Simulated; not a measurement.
# Optical response of GdTiSi

Aim: the dielectric function of GdTiSi, and the optical constants that follow from it.

Program: an electronic-structure code. Level of theory: DFT, PBE, plane-wave PAW, default files, scalar-relativistic, independent-particle optical response without local fields. Results are calculated unless marked as measured.

## (1) The structure

It takes space group P4/nmm (No. 129, tetragonal). The conventional cell has a = 4.046 Å, b = 4.046 Å, c = 7.640 Å, α = 90.00°, β = 90.00°, γ = 90.00°. Nearest to Gd lie 5 Si at 2.97 to 3.11 Å. Ti has 4 Si at 2.75 Å and 4 Ti at 2.86 Å nearest. Nearest to Si lie 4 Ti at 2.75 Å and 5 Gd at 2.97 to 3.11 Å. Farther neighbours are not listed.

## (2) Ground state and bands

First the ground state: is it a metal or has it a gap?

This step: DFT, PBE, plane-wave PAW, default files, scalar-relativistic, ground state.

input.yaml

```yaml
crystal:
  lattice:
    - [4.046, 0.0, 0.0]
    - [0.0, 4.046, 0.0]
    - [0.0, 0.0, 7.64]
  atoms:
    - { symbol: Gd, position: [0.0, 0.5, 0.349], spin: 7.0 }
    - { symbol: Gd, position: [0.5, 0.0, 0.651], spin: 7.0 }
    - { symbol: Ti, position: [0.5, 0.5, 0.0], spin: 1.0 }
    - { symbol: Ti, position: [0.0, 0.0, 0.0], spin: 1.0 }
    - { symbol: Si, position: [0.0, 0.5, 0.756] }
    - { symbol: Si, position: [0.5, 0.0, 0.244] }
magnetization:
  spin_polarized: true
kpoints:
  mp_grid: { grid: [6, 6, 3] }
  band_path:
    path:
      - [[0.0, 0.0, 0.0], [0.0, 0.5, 0.0], [0.5, 0.5, 0.0], [0.0, 0.0, 0.0], [0.0, 0.0, 0.5], [0.0, 0.5, 0.5], [0.5, 0.5, 0.5], [0.0, 0.0, 0.5]]
      - [[0.0, 0.5, 0.0], [0.0, 0.5, 0.5]]
      - [[0.5, 0.5, 0.0], [0.5, 0.5, 0.5]]
    npoints: 7
scf:
  occupations: { method: fermi_dirac, width: 0.05 }
  n_extra_bands: 18
hamiltonian:
  xc: pbe
  pseudopotentials: { kind: paw }
output:
  forces: true
  stress: true
  populations: true
  write_bands: true
```

Run with:

```console
> dft run input.yaml --threads 4 --pin off --max-ram 8192MiB --backend cpu --events-out ev --progress --plain --runs-dir out
```

Numbers of over 12 decimals in the logs are rounded to 6 here.

What it wrote:

```text
Gd: projections on atomic orbitals take those of the free atom [Kr 4d10] 4f7 5s2 5p6 5d1 6s2, of charge +0.00 (hamiltonian.pseudopotentials.projection_atoms); the dataset's partial waves leave at most 2.5e-4 of an orbital's norm unspanned inside its sphere
scf.n_extra_bands = 18 over 34 filled bands (N_el = 68.0): the run solves 52 bands
Engine: dft, aarch64-unknown-linux-gnu
Pseudopotentials: kind: paw
Pseudopotential: Gd, paw, valence charge 18, recommended cutoff 420 eV (normal), Gd.paw
Pseudopotential: Ti, paw, valence charge 12, recommended cutoff 420 eV (normal), Ti.paw
Pseudopotential: Si, paw, valence charge 4, recommended cutoff 420 eV (normal), Si.paw
Functional definition: PBE
  parameter kappa = 0.804
  parameter beta = 0.066725
  exchange = pbe_x(kappa = kappa, mu = beta*pi^2/3)
  correlation = pbe_c(beta = beta)
Crystal: 6 atoms, lattice volume = 125.068 Å³
Basis set: ecut = 420 eV, 2457 PW (Γ), exchange–correlation on 60×60×108 points (8 copies of the dense FFT grid, shifted against one another)
Bands: 52, of which v1, the nominal top of the filled ones, is band 34 counted from 1 (33 counted from 0)
Symmetry: 16 space group operations
Space group: P4/nmm (ITA 129), of the structure as read, at distance tolerance 5.0e-5 Å
Magnetic group: BNS 129.411 (UNI 1071), of the structure as read, at distance tolerance 5.0e-5 Å
k-points: 20 of 108
Non-local potential: Gd, projectors of the file, l = 0: 3, l = 1: 2, l = 2: 2, l = 3: 3
Non-local potential: Ti, projectors of the file, l = 0: 3, l = 1: 2, l = 2: 3, l = 3: 1
Non-local potential: Si, projectors of the file, l = 0: 2, l = 1: 2, l = 2: 2
PAW form: soft (Blöchl's): semilocal exchange-correlation on the pseudo side does not see the compensation charge
PAW one-centre angular grid: Gd, 590 points (default); XC on 64 Gauss nodes
PAW one-centre angular grid: Ti, 590 points (default); XC on 64 Gauss nodes
PAW one-centre angular grid: Si, 110 points (default); XC on 64 Gauss nodes
Initial density: superposition of atomic densities (chi_scale 0.1, normalization cell)
Starting moments: Σ|m| = 16 μB on 4 of 6 sites
Initial wavefunctions: pseudopotential atomic-orbital guess
Functional: x = pbe(κ = 0.804, μ = 0.219515), c = pbe(β = 0.066725)
SCF iter   1: F=—  HF=-24939.884778 eV  |F-HF|=—  |Δ(HF+E_count)|=         —  Δρ=3.66e-2 (↑3.66e-2 ↓3.52e-2)  dr2=6.53e0  dr2_m=8.61e-1  M=14.565 μB ∫|m|=14.692 μB  β_m=0.30  ethr=3.10e-3  ⟨swp⟩=6.5  Hψ=8815  notcnv=0
Mixer restart at iter 1: flushing history
preconditioner: auto → Kerker (q_TF=auto, 2.465 Å⁻¹)  [metal: Δε(μ)=0.032 eV  Ē_g=9.264 eV  σ=0.050 eV  W_gap=0.16  n_scr=36 (ndim 8)  ℏωp=23.0 eV  f_vac=0.000  D(μ)=6.79/eV (n_scr^D=58)]
spin=Collinear: Kerker preconditioning applied to the charge; magnetization (m = ρ↑ − ρ↓) channel mixes plain (no charge-response kernel on spin).
SCF iter   2: F=—  HF=-24939.388244 eV  |F-HF|=—  |Δ(HF+E_count)|=   4.97e-1  Δρ=2.92e-2 (↑2.44e-2 ↓2.92e-2)  dr2=4.56e0  dr2_m=5.29e-1  M=14.589 μB ∫|m|=14.719 μB  β_m=0.65  ethr=3.10e-3  ⟨swp⟩=2.9  Hψ=3505  notcnv=0  defer=112
SCF iter   3: F=—  HF=-24939.238520 eV  |F-HF|=—  |Δ(HF+E_count)|=   1.50e-1  Δρ=1.12e-2 (↑5.94e-3 ↓1.12e-2)  dr2=9.96e-1  dr2_m=3.10e-2  M=14.657 μB ∫|m|=14.824 μB  β_m=0.66  ethr=3.10e-3  ⟨swp⟩=3.0  Hψ=3785  notcnv=0  defer=111
SCF iter   4: F=—  HF=-24939.133360 eV  |F-HF|=—  |Δ(HF+E_count)|=   1.05e-1  Δρ=7.23e-3 (↑7.23e-3 ↓3.04e-3)  dr2=8.08e-2  dr2_m=1.71e-2  M=14.585 μB ∫|m|=15.219 μB  β_m=0.58  ethr=1.46e-3  ⟨swp⟩=3.1  Hψ=4554  notcnv=0  defer=128
SCF iter   5: F=—  HF=-24939.196840 eV  |F-HF|=—  |Δ(HF+E_count)|=   6.35e-2  Δρ=5.94e-3 (↑5.94e-3 ↓2.55e-3)  dr2=4.72e-2  dr2_m=1.90e-2  M=14.478 μB ∫|m|=15.416 μB  β_m=0.79  ethr=1.19e-4  ⟨swp⟩=3.3  Hψ=4264  notcnv=0  defer=130
SCF iter   6: F=—  HF=-24939.262791 eV  |F-HF|=—  |Δ(HF+E_count)|=   6.60e-2  Δρ=4.79e-3 (↑4.79e-3 ↓2.76e-3)  dr2=2.64e-2  dr2_m=1.61e-2  M=14.285 μB ∫|m|=15.715 μB  β_m=0.86  ethr=6.94e-5  ⟨swp⟩=2.9  Hψ=3433  notcnv=0  defer=130
SCF iter   7: F=—  HF=-24939.275840 eV  |F-HF|=—  |Δ(HF+E_count)|=   1.30e-2  Δρ=1.96e-3 (↑1.96e-3 ↓7.15e-4)  dr2=1.51e-2  dr2_m=8.96e-4  M=13.971 μB ∫|m|=16.217 μB  β_m=0.94  ethr=3.88e-5  ⟨swp⟩=2.6  Hψ=4526  notcnv=0  defer=119
SCF iter   8: F=—  HF=-24939.277300 eV  |F-HF|=—  |Δ(HF+E_count)|=   1.46e-3  Δρ=2.51e-4 (↑2.51e-4 ↓2.21e-4)  dr2=6.28e-4  dr2_m=2.40e-5  M=14.013 μB ∫|m|=16.147 μB  β_m=0.97  ethr=2.22e-5  ⟨swp⟩=2.1  Hψ=3069  notcnv=0  defer=119
SCF iter   9: F=—  HF=-24939.277338 eV  |F-HF|=—  |Δ(HF+E_count)|=   3.81e-5  Δρ=1.12e-4 (↑1.12e-4 ↓5.57e-5)  dr2=4.19e-5  dr2_m=4.32e-6  M=14.015 μB ∫|m|=16.142 μB  β_m=0.98  ethr=9.24e-7  ⟨swp⟩=2.0  Hψ=2441  notcnv=0  defer=119
[...]
Mixer restart at iter 11: flushing history
SCF iter  12: F=—  HF=-24939.239315 eV  |F-HF|=—  |Δ(HF+E_count)|=   4.32e-1  Δρ=4.49e-3 (↑4.06e-3 ↓4.49e-3)  dr2=2.15e-3  dr2_m=2.08e-2  M=15.511 μB ∫|m|=15.652 μB  β_m=0.93  ethr=7.35e-5  ⟨swp⟩=3.1  Hψ=4346  notcnv=0  defer=119
SCF iter  13: F=—  HF=-24939.232978 eV  |F-HF|=—  |Δ(HF+E_count)|=   6.34e-3  Δρ=1.02e-3 (↑1.02e-3 ↓7.82e-4)  dr2=6.47e-4  dr2_m=8.82e-4  M=15.470 μB ∫|m|=15.617 μB  β_m=0.96  ethr=3.17e-6  ⟨swp⟩=2.2  Hψ=4185  notcnv=0  defer=122
SCF iter  14: F=—  HF=-24939.233015 eV  |F-HF|=—  |Δ(HF+E_count)|=         —  Δρ=5.11e-4 (↑4.04e-4 ↓5.11e-4)  dr2=5.03e-5  dr2_m=2.26e-4  M=15.441 μB ∫|m|=15.590 μB  ethr=9.51e-7  ⟨swp⟩=2.0  Hψ=3929  notcnv=0  defer=114
Mixer restart at iter 14: flushing history
SCF iter  15: F=—  HF=-24939.277344 eV  |F-HF|=—  |Δ(HF+E_count)|=         —  Δρ=1.33e-5 (↑1.33e-5 ↓1.24e-5)  dr2=2.62e-7  dr2_m=1.51e-7  M=14.007 μB ∫|m|=16.148 μB  β_m=0.96  ethr=1.86e-9  ⟨swp⟩=5.8  Hψ=6379  notcnv=0  defer=109
SCF iter  16: F=—  HF=-24939.277344 eV  |F-HF|=—  |Δ(HF+E_count)|=   1.73e-7  Δρ=9.97e-6 (↑7.08e-6 ↓9.97e-6)  dr2=1.28e-7  dr2_m=5.31e-8  M=14.007 μB ∫|m|=16.148 μB  β_m=0.95  ethr=3.85e-10  ⟨swp⟩=2.0  Hψ=3740  notcnv=0  defer=110
SCF iter  17: F=—  HF=-24939.277344 eV  |F-HF|=—  |Δ(HF+E_count)|=   6.72e-8  Δρ=4.78e-6 (↑4.78e-6 ↓4.08e-6)  dr2=3.09e-8  dr2_m=1.62e-8  M=14.006 μB ∫|m|=16.148 μB  β_m=0.89  ethr=1.88e-10  ⟨swp⟩=2.1  Hψ=3424  notcnv=0  defer=110
SCF iter  18: F=—  HF=-24939.277344 eV  |F-HF|=—  |Δ(HF+E_count)|=   3.41e-9  Δρ=3.58e-6 (↑3.58e-6 ↓2.94e-6)  dr2=1.11e-7  dr2_m=7.61e-10  M=14.006 μB ∫|m|=16.148 μB  β_m=0.81  ethr=4.54e-11  ⟨swp⟩=2.0  Hψ=3410  notcnv=0  defer=110
SCF iter  19: F=-24939.277344 eV  HF=-24939.277344 eV  |F-HF|=6.59e-9  |Δ(HF+E_count)|=   5.02e-9  Δρ=1.00e-6 (↑1.00e-6 ↓4.74e-7)  dr2=7.53e-9  dr2_m=2.35e-10  M=14.006 μB ∫|m|=16.148 μB  ethr=4.54e-11  ⟨swp⟩=8.7  Hψ=8416  notcnv=0
SCF 1 converged in 19 iterations: F = -24939.277344 eV  dr2 = 7.53e-9
  greatest PAW one-centre occupation: 0.999 electrons in one spin orbital (limit 2), on the Ti atom at site 3 (counted from 0), in its partial waves of l = 0
NSCF: frozen V_eff on 66 k-points
SCF converged after 19 iterations
Magnetization: 14.0060 μB (41.0030 up, 26.9970 down)
Absolute magnetization: 16.1484 μB (∫|ρ↑−ρ↓|, with the PAW one-centre terms)
Spin contamination: 0.9174 ħ² per cell (⟨S²⟩ above its minimum at these occupations)
Per-site moments (μB) at R_I (Å): [(7.122527, 1.225658), (7.122527, 1.225658), (-0.396194, 1.134759), (-0.396194, 1.134759), (-0.034065, 1.134759), (-0.034065, 1.134759)]
Free energy (F): -24939.277344 eV
Harris-Foulkes:  -24939.277344 eV  (|F-HF|=6.59e-9)
Internal energy: -24939.236790 eV  (E = F + TS)
E sigma→0 (E₀):  -24939.257067 eV
Entropy (-TS):   -0.040555 eV (-6.759 meV/atom)
Fermi energy:    12.182320 eV
--- Per-component energies (eV) ---
  E_band       = -330.829166
  E_kinetic    = 1435.953556
  E_local      = -6155.631962  (includes V_loc(G=0)·N_el)
  E_nonlocal   = 641.590964
  E_hartree    = 2573.339372
  E_xc         = -775.496592
  E_vxc        = -848.019482  (∫ρ·V_xc dr)
  E_paw        = -16017.308492  (= ΣΔE_a)
  E_vpaw       = -551.404586  (= ΣTr[D̂ρ^β])
  E_aug_tail   = 0.000239  (compensation charges beyond the density's cutoff)
  E_ewald      = -6641.683875
  E_smearing   = -0.040555  (= −TS)
  E_closure    = 0.000000  (closes the sum)
  Σ components = -24939.277344   (vs F -24939.277344, Δ=0.00e0)
--- Forces (eV/Å), atoms counted from 1 ---
  atom   1  Gd    -0.00000000     0.00000000    -0.07145876
  atom   2  Gd     0.00000000     0.00000000     0.07145876
  atom   3  Ti     0.00000000     0.00000000     0.00000000
  atom   4  Ti     0.00000000     0.00000000     0.00000000
  atom   5  Si     0.00000000     0.00000000     0.68036914
  atom   6  Si     0.00000000     0.00000000    -0.68036914
  max |Σ_I F_I| component: 1.11e-16 eV/Å
--- Stress (GPa, compression-positive) ---
       -0.191365       0.000000       0.000000
        0.000000      -0.191365       0.000000
        0.000000       0.000000      -0.083016
  P = ⅓ Tr σ = -0.1552 GPa (-1.552 kbar)
--- Band table (eV; the first three rows and the last of 40) ---
  k-point 0 ↑: bands = [... 30 lower, 8.0553, 8.0659, 8.2202, 9.9083, 10.6941, 10.6941, 10.7898, 11.1806, ... 14 higher]
  k-point 1 ↑: bands = [... 30 lower, 8.0561, 8.0640, 8.3025, 9.3462, 10.7656, 10.7656, 11.0205, 11.6027, ... 14 higher]
  k-point 2 ↑: bands = [... 30 lower, 8.0639, 8.0658, 8.4486, 9.9173, 10.1631, 10.4979, 10.6484, 11.1745, ... 14 higher]
  k-point 19 ↓: bands = [... 30 lower, 13.1618, 13.1618, 13.2681, 13.2681, 13.2711, 13.2711, 13.2905, 13.2905, ... 14 higher]
--- Löwdin populations: 6 sites ---
  site symbol       q [e]    m [muB]
     0     Gd     17.8360     7.5426
     1     Gd     17.8360     7.5426
     2     Ti     11.4516    -0.5000
     3     Ti     11.4516    -0.5000
     4     Si      4.5445    -0.0492
     5     Si      4.5445    -0.0492
  spilling = 0.004937 (of n_electrons = 68.000000)
```

Run time: 35 s. Hardware: 4 threads of Arm Neoverse N1, shared host; peak memory 0.77 GiB.

Numbers from this step:

| Quantity | Value |
| --- | --- |
| free energy | -24939.2773 eV |
| Fermi energy | 12.18 eV |
| magnetization | 14.01 μB |
| absolute magnetization | 16.15 μB |
| site moments | 7.123, 7.123, -0.3962, -0.3962, -0.03407, -0.03407 μB |
| electrons | 68 |
| symmetry operations | 16 |
| pressure | -0.1552 GPa |
| volume | 125.1 Å³ |
| gap on the path | 0 eV |

There are states at the Fermi level within the smearing, so the occupations stay smeared and the carriers get a Drude term. The cell is left with a pressure of -0.2 GPa and forces up to 0.68 eV/Å, as it stands unrelaxed at this level.

Both spins together. The electronic bands at the labelled points (eV, zero at the Fermi level; # counts the bands kept):

| point | #33 | #34 | #35 | #36 | #37 | #38 | #39 | #40 |
| --- | --- | --- | --- | --- | --- | --- | --- | --- |
| Γ | -0.11 | -0.07 | -0.07 | 0.01 | 0.13 | 0.13 | 0.57 | 0.74 |
| 0.57 of the way | -0.54 | -0.17 | -0.02 | 0.04 | 0.21 | 0.60 | 0.61 | 0.64 |
| X | -0.47 | -0.47 | 0.22 | 0.22 | 0.27 | 0.27 | 0.49 | 0.49 |
| 0.57 of the way | -0.48 | -0.48 | -0.41 | -0.41 | -0.17 | -0.17 | 0.57 | 0.57 |
| M | -0.38 | -0.38 | -0.34 | -0.34 | -0.33 | -0.33 | 0.33 | 0.33 |
| 0.43 of the way | -0.59 | -0.51 | -0.42 | -0.30 | 0.16 | 0.24 | 0.37 | 0.67 |
| Γ | -0.11 | -0.07 | -0.07 | 0.01 | 0.13 | 0.13 | 0.57 | 0.74 |
| 0.43 of the way | -0.16 | -0.16 | -0.01 | 0.03 | 0.03 | 0.23 | 0.23 | 0.47 |
| Z | -0.28 | -0.28 | -0.13 | -0.13 | -0.10 | -0.10 | -0.01 | 0.35 |
| 0.43 of the way | -0.33 | -0.26 | -0.21 | -0.02 | 0.25 | 0.32 | 0.57 | 0.91 |
| R | -0.24 | -0.24 | 0.32 | 0.32 | 0.56 | 0.56 | 0.70 | 0.70 |
| 0.43 of the way | -0.32 | -0.32 | -0.12 | -0.12 | -0.06 | -0.06 | 0.69 | 0.69 |
| A | -0.55 | -0.55 | -0.37 | -0.37 | -0.37 | -0.37 | 0.21 | 0.21 |
| 0.57 of the way | -0.33 | -0.32 | -0.32 | -0.09 | 0.06 | 0.37 | 0.69 | 0.86 |
| Z | -0.28 | -0.28 | -0.13 | -0.13 | -0.10 | -0.10 | -0.01 | 0.35 |
| jump to X | -0.47 | -0.47 | 0.22 | 0.22 | 0.27 | 0.27 | 0.49 | 0.49 |
| 0.43 of the way | -0.38 | -0.38 | 0.29 | 0.29 | 0.50 | 0.50 | 0.57 | 0.57 |
| R | -0.24 | -0.24 | 0.32 | 0.32 | 0.56 | 0.56 | 0.70 | 0.70 |
| jump to M | -0.38 | -0.38 | -0.34 | -0.34 | -0.33 | -0.33 | 0.33 | 0.33 |
| 0.43 of the way | -0.44 | -0.44 | -0.42 | -0.42 | -0.34 | -0.34 | 0.29 | 0.29 |
| A | -0.55 | -0.55 | -0.37 | -0.37 | -0.37 | -0.37 | 0.21 | 0.21 |

(Continued in part 2 of 2.)

[Logs are printed without paths, hosts, clocks, repeated set-up lines and the standing remarks that a program may print on its own settings, such as how far it seeks lower states.]

[Hosts, paths, dates, database ids (printed as entryN), source tags and the programs' standing remarks are cut or masked in the printed files.]
